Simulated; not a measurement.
**CsSnBr3 (Pm-3m): following an unstable mode**

Aim: this structure of CsSnBr3 (Pm-3m) is to be tested for unstable modes, and one is followed downhill.

Main program and level: unnamed code; DFT PBEsol, scalar-relativistic, plane waves, PAW; PAW set soft_1.

This is a report of a sequence of runs, with most program output left out.

## 1. Starting point

Symmetry: Pm-3m, No. 221, cubic system. Conventional cell: a = 5.765 Å, b = 5.765 Å, c = 5.765 Å, α = 90.00°, β = 90.00°, γ = 90.00°. Nearest to Cs lie 12 Br at 4.08 Å. Nearest to Sn lie 6 Br at 2.88 Å. Nearest to Br lie 2 Sn at 2.88 Å and 4 Cs at 4.08 Å. Farther neighbours and most contacts between anions are not listed.

## 2. Phonons on a q mesh

The cell comes from relaxations at this level that are not shown. Stability and thermal properties need the whole zone. Linear response on a 2×2×2 q mesh gives force constants as far as a supercell of that size would.

input.yaml reads:

```yaml
crystal:
  lattice:
    - [5.7651903448, 0.0, 0.0]
    - [0.0, 5.7651903448, 0.0]
    - [0.0, 0.0, 5.7651903448]
  atoms:
    - { symbol: Cs, position: [0.0, 0.0, 0.0] }
    - { symbol: Sn, position: [0.5, 0.5, 0.5] }
    - { symbol: Br, position: [0.5, 0.0, 0.5] }
    - { symbol: Br, position: [0.5, 0.5, 0.0] }
    - { symbol: Br, position: [0.0, 0.5, 0.5] }
kpoints:
  mp_grid: { grid: [6, 6, 6] }
hamiltonian:
  xc: pbesol
  pseudopotentials: { kind: paw, paw: { folder: soft_1 }, xc_functional: pbe }
scf:
  occupations: { method: gaussian, width: 0.02 }
output:
  eigenvalues: true
phonons:
  method: dfpt
  qmesh: [2, 2, 2]
  temperatures: { t_max: 1000, t_step: 50 }
  qpath:
    path:
      - [[0.0, 0.0, 0.0], [0.0, 0.5, 0.0], [0.5, 0.5, 0.0], [0.0, 0.0, 0.0], [0.5, 0.5, 0.5], [0.0, 0.5, 0.0]]
      - [[0.5, 0.5, 0.5], [0.5, 0.5, 0.0]]
    npoints: 10
```

Started as:

```console
> dft run input.yaml --threads 4 --pin off --max-ram 10240MiB --backend cpu --events-out ev --progress --plain --runs-dir out
```

Elapsed: 3.9 min, on 4 threads of Arm Neoverse V1, shared host; peak memory 1.4 GiB.

Numbers from this step:

```
gap on the k-mesh                                       : 0.2196 eV
volume per atom                                         : 38.32 Å³
sum-rule residual before enforcement                    : 3.33e-5 eV/Å²
lowest frequency on the path                            : -24.07 cm⁻¹
point group                                             : m-3m
highest frequency on the path or at a solved wavevector : 157.6 cm⁻¹
highest optical mode at the zone centre (no LO-TO term) : 67.76 cm⁻¹
lowest optical zone-centre mode                         : 6.02 cm⁻¹
lowest mode on the q mesh (acoustic modes at Γ apart)   : -24.07 cm⁻¹
```

Frequencies (cm⁻¹) solved at each irreducible wavevector; negative means imaginary. Frequencies by wavevector, by row:

```
q in reciprocal lattice units  star  mode 1  mode 2  mode 3  mode 4  mode 13  mode 14  mode 15
                        0 0 0     1       0       0       0       6     67.8     67.8     67.8
                     0 0 -0.5     3    12.9    12.9    18.5    18.5     72.6    125.1    150.7
                  0 -0.5 -0.5     3   -24.1    14.7    16.2    16.2    123.7    137.7    154.6
               -0.5 -0.5 -0.5     1   -24.1   -24.1   -24.1    16.2    137.5    137.5    157.6
```

Interpolated from a 2×2×2 q mesh, with the LO-TO term (at Γ the limit along the path; where Γ stands inside the path, tables give the limit on arrival). Phonon branches along the path, in cm⁻¹:

```
    point  branch 1  branch 2  branch 3  branch 4  branch 12  branch 13  branch 14  branch 15
        Γ         0         0         0         6         38         68         68        150
  halfway        10        10        15        15         70         70         87        153
        X        13        13        18        18         73         73        125        151
  halfway        -5        14        15        25         92        112        124        152
        M       -24        15        16        16        124        124        138        155
  halfway        12        13        19        22         88         91        101        149
        Γ         0         0         0         6         38         68         68        150
  halfway        13        14        14        18         92        104        104        147
        R       -24       -24       -24        16        124        138        138        158
  halfway       -10         6        15        16        106        117        124        152
        X        13        13        18        18         73         73        125        151
jump to R       -24       -24       -24        16        124        138        138        158
  halfway       -24        -7        -7        16        124        124        138        155
        M       -24        15        16        16        124        124        138        155
```

Symmetry leaves 4 wavevectors to solve. The lowest mode among them, the acoustic zeros apart, lies at q = (0, -0.5, -0.5) and is imaginary, 24.1i cm⁻¹, so the energy falls along it.

## 3. The mode frozen in, largest atomic shift 0 Å

The mode followed lies at q = (-0.5, -0.5, -0.5) with frequency 24.0i cm⁻¹ and is 3-fold degenerate, the softest among the wavevectors solved. At small amplitude the distorted cell has space group no. 167 by a symmetry search on the positions. The undistorted cell that holds it gives the zero of energy on the same k mesh.

System of this step: CsSnBr3. The structure is cubic, space group Pm-3m (No. 221). Conventional cell: a = 5.765 Å, b = 5.765 Å, c = 5.765 Å, α = 90.00°, β = 90.00°, γ = 90.00°. Nearest to Cs lie 12 Br at 4.08 Å. Sn has 6 Br at 2.88 Å nearest. Nearest to Br lie 2 Sn at 2.88 Å and 4 Cs at 4.08 Å. Farther neighbours and most contacts between anions are not listed.

input.yaml, the sections that differ from step 2:

```yaml
crystal:
  lattice:
    - [5.7651903448, 5.7651903448, 0.0]
    - [5.7651903448, 0.0, 5.7651903448]
    - [5.7651903448, 0.0, -5.7651903448]
  atoms:
    - { symbol: Cs, position: [0.0, 0.5, 0.5] }
    - { symbol: Cs, position: [0.0, 0.0, 1.0] }
    - { symbol: Sn, position: [0.5, 0.25, 0.75] }
    - { symbol: Sn, position: [0.5, 0.75, 0.25] }
    - { symbol: Br, position: [0.0, 0.5, 0.0] }
    - { symbol: Br, position: [0.0, 0.0, 0.5] }
    - { symbol: Br, position: [0.5, 0.0, 1.0] }
    - { symbol: Br, position: [0.5, 0.5, 0.5] }
    - { symbol: Br, position: [0.5, 0.5, 0.0] }
    - { symbol: Br, position: [0.5, 0.0, 0.5] }
output:
  forces: true
  stress: true
  eigenvalues: true
# kpoints, hamiltonian, scf: as in step 2
# phonons: removed
```

Run time: 7.6 s. Hardware: 4 threads; peak memory 1 GiB; 29 s of CPU time.

Numbers from this step:

- pressure: -0.05160 GPa
- gap on the k-mesh: 0.2218 eV
- energy from the undistorted cell: 0 meV/atom

The run ends at a pressure of -0.05 GPa.

## 4. The mode frozen in, largest atomic shift 0.32 Å

The atoms are moved along the unstable eigenvector, the largest shift by 0.32 Å, with the cell fixed.

input.yaml, the sections that differ from step 3:

```yaml
crystal:
  lattice:
    - [5.7651903448, 5.7651903448, 0.0]
    - [5.7651903448, 0.0, 5.7651903448]
    - [5.7651903448, 0.0, -5.7651903448]
  atoms:
    - { symbol: Cs, position: [0.0, 0.5, 0.5] }
    - { symbol: Cs, position: [0.0, 0.0, 1.0] }
    - { symbol: Sn, position: [0.5, 0.25, 0.75] }
    - { symbol: Sn, position: [0.5, 0.75, 0.25] }
    - { symbol: Br, position: [0.0, 0.4607516567, 0.0] }
    - { symbol: Br, position: [0.0, 0.0392483433, 0.5] }
    - { symbol: Br, position: [0.5392483433, 0.0, 1.0] }
    - { symbol: Br, position: [0.4607516567, 0.5, 0.5] }
    - { symbol: Br, position: [0.4607516567, 0.5392483433, 0.0] }
    - { symbol: Br, position: [0.5392483433, -0.0392483433, 0.5] }
# kpoints, hamiltonian, scf, output: as in step 3
```

Wall time 15 s (4 threads); peak memory 1.2 GiB.

Numbers from this step:

```yaml
pressure: -0.1807 GPa
gap_on_the_k_mesh: 0.4169 eV
energy_from_the_undistorted_cell: -2.824 meV/atom
```

The energy, extrapolated to zero smearing, is -2.82 meV/atom against the undistorted cell.

The run ends at a pressure of -0.18 GPa, with forces up to 0.010 eV/Å.

## 5. Energy along the mode, all amplitudes (two of the runs are shown above)

An imaginary frequency means negative curvature, so the energy should fall and then rise again as anharmonic terms take over.

This step gave:

- depth at the lowest point sampled: 2.824 meV/atom
- largest atomic shift at that point: 0.32 Å

The energy from the parent by largest atomic shift:

```
largest atomic shift (Å)  energy from the parent (meV/atom)
                   0.000                                  0
                   0.040                             -0.072
                   0.080                             -0.283
                   0.140                             -0.823
                   0.220                              -1.79
                   0.320                              -2.82
                   0.450                              -1.99
                   0.600                               6.77
```

Displacement at unit largest shift by atom:

```
atom   x (Å)   y (Å)   z (Å)   size
 Cs1   0.000   0.000   0.000  0.000
 Cs2   0.000   0.000   0.000  0.000
 Sn3   0.000   0.000   0.000  0.000
 Sn4   0.000   0.000   0.000  0.000
 Br5  -0.707   0.000  -0.707  1.000
 Br6   0.707   0.000   0.707  1.000
 Br7   0.707   0.707   0.000  1.000
 Br8  -0.707  -0.707   0.000  1.000
 Br9   0.000  -0.707   0.707  1.000
Br10   0.000   0.707  -0.707  1.000
```

The lowest of the steps tried is at 0.32 Å, 2.82 meV/atom below the parent; the bottom of the well need not coincide with a step.

## 6. Relaxation from the frozen mode

Starting from the lowest point found, all atoms and the cell are let go, so that strain and other modes of the same symmetry can join in.

input.yaml: that of step 4 with these lines changed.

```diff
@@ -27 +27,6 @@
   eigenvalues: true
+relax:
+  adjacent_minimum: "off"
+  f_tol: 0.002
+  max_steps: 120
+  cell: { stress_tol: 0.03 }
```

Elapsed: 75 s, on 4 threads; peak memory 1.2 GiB; 4.8 min of CPU time.

The steps of the relaxation:

```
step  energy less that of the first step (eV)  largest force component (eV/Å)  pressure (GPa)  volume (Å³)
   1                                   0.0000                          0.0072           -0.18       383.24
   2                                  -0.0028                          0.0081           -0.07       381.21
   3                                  -0.0064                          0.0067            0.06       378.54
   4                                  -0.0080                          0.0009           -0.02       379.14
   5                                  -0.0080                          0.0004            0.00       378.77
  6*                                  -0.0079                          0.0004            0.00       378.77
```

Relaxation steps marked * repeat the geometry before them on a plane-wave basis chosen anew for their cell, so energy and pressure can jump there.

Forces are held to the 12 operations that the run works with; a distortion that breaks them can't arise in this run.

```
conventional cell, symmetrised  before   after  change
                         a (Å)   8.153   8.186  +0.4 %
                         b (Å)   8.153   8.186  +0.4 %
                         c (Å)  19.971  19.579  -2.0 %
              volume (Å³/atom)   38.32   37.88  -1.2 %
```

The atoms that moved most (Å, as changes of fractional coordinates times the final cell):

```
atom      dx      dy      dz  length
 Br8  -0.053  -0.053   0.000   0.075
Br10   0.000   0.053  -0.053   0.075
 Br5  -0.053   0.000  -0.053   0.075
 Br9   0.000  -0.053   0.053   0.075
 Br6   0.053   0.000   0.053   0.075
 Br7   0.053   0.053   0.000   0.075
```

Numbers from this step:

```yaml
pressure: -0.002848 GPa
gap_on_the_k_mesh: 0.4652 eV
volume_per_atom: 37.88 Å³
```

The distorted start has space group R-3c; the relaxation ends in R-3c.

## 7. The new phase in its own primitive cell

The relaxed structure is symmetrised, reduced to its primitive cell and relaxed tightly, as its phonons need.

input.yaml reads:

```yaml
crystal:
  lattice:
    - [4.0931504139, 2.3631814933, 6.5262637144]
    - [-4.0931504139, 2.3631814933, 6.5262637144]
    - [0.0, -4.7263629866, 6.5262637144]
  atoms:
    - { symbol: Cs, position: [0.25, 0.25, 0.25] }
    - { symbol: Cs, position: [0.75, 0.75, 0.75] }
    - { symbol: Sn, position: [0.5, 0.5, 0.5] }
    - { symbol: Sn, position: [0.0, 0.0, 0.0] }
    - { symbol: Br, position: [0.2016008178, 0.2983991822, 0.75] }
    - { symbol: Br, position: [0.7983991822, 0.7016008178, 0.25] }
    - { symbol: Br, position: [0.2983991822, 0.75, 0.2016008178] }
    - { symbol: Br, position: [0.7016008178, 0.25, 0.7983991822] }
    - { symbol: Br, position: [0.75, 0.2016008178, 0.2983991822] }
    - { symbol: Br, position: [0.25, 0.7983991822, 0.7016008178] }
kpoints:
  mp_grid: { grid: [6, 6, 6] }
hamiltonian:
  xc: pbesol
  pseudopotentials: { kind: paw, paw: { folder: soft_1 }, xc_functional: pbe }
scf:
  occupations: { method: fixed }
output:
  forces: true
  stress: true
  eigenvalues: true
relax:
  adjacent_minimum: "off"
  f_tol: 0.001
  max_steps: 60
  cell: { stress_tol: 0.01 }
```

Elapsed: 28 s, on 4 threads; peak memory 1.1 GiB; 1.8 min of CPU time.

Little changed from the start: no atom moved by 0.005 Å and no cell edge by 0.1 %.

Numbers from this step:

* pressure: -0.002849 GPa
* direct gap on mesh: 0.4652 eV

The largest force component left is 0.54 meV/Å and the pressure is -0.003 GPa, within the tolerances set. The cell now holds 37.88 Å³/atom.

(Part 1 of 2 ends here.)

[Logs are printed without paths, hosts, clocks, repeated set-up lines and the standing remarks that a program may print on its own settings, such as how far it seeks lower states.]

[Hosts, paths, dates, database ids (printed as entryN), source tags and the programs' standing remarks are cut or masked in the printed files.]
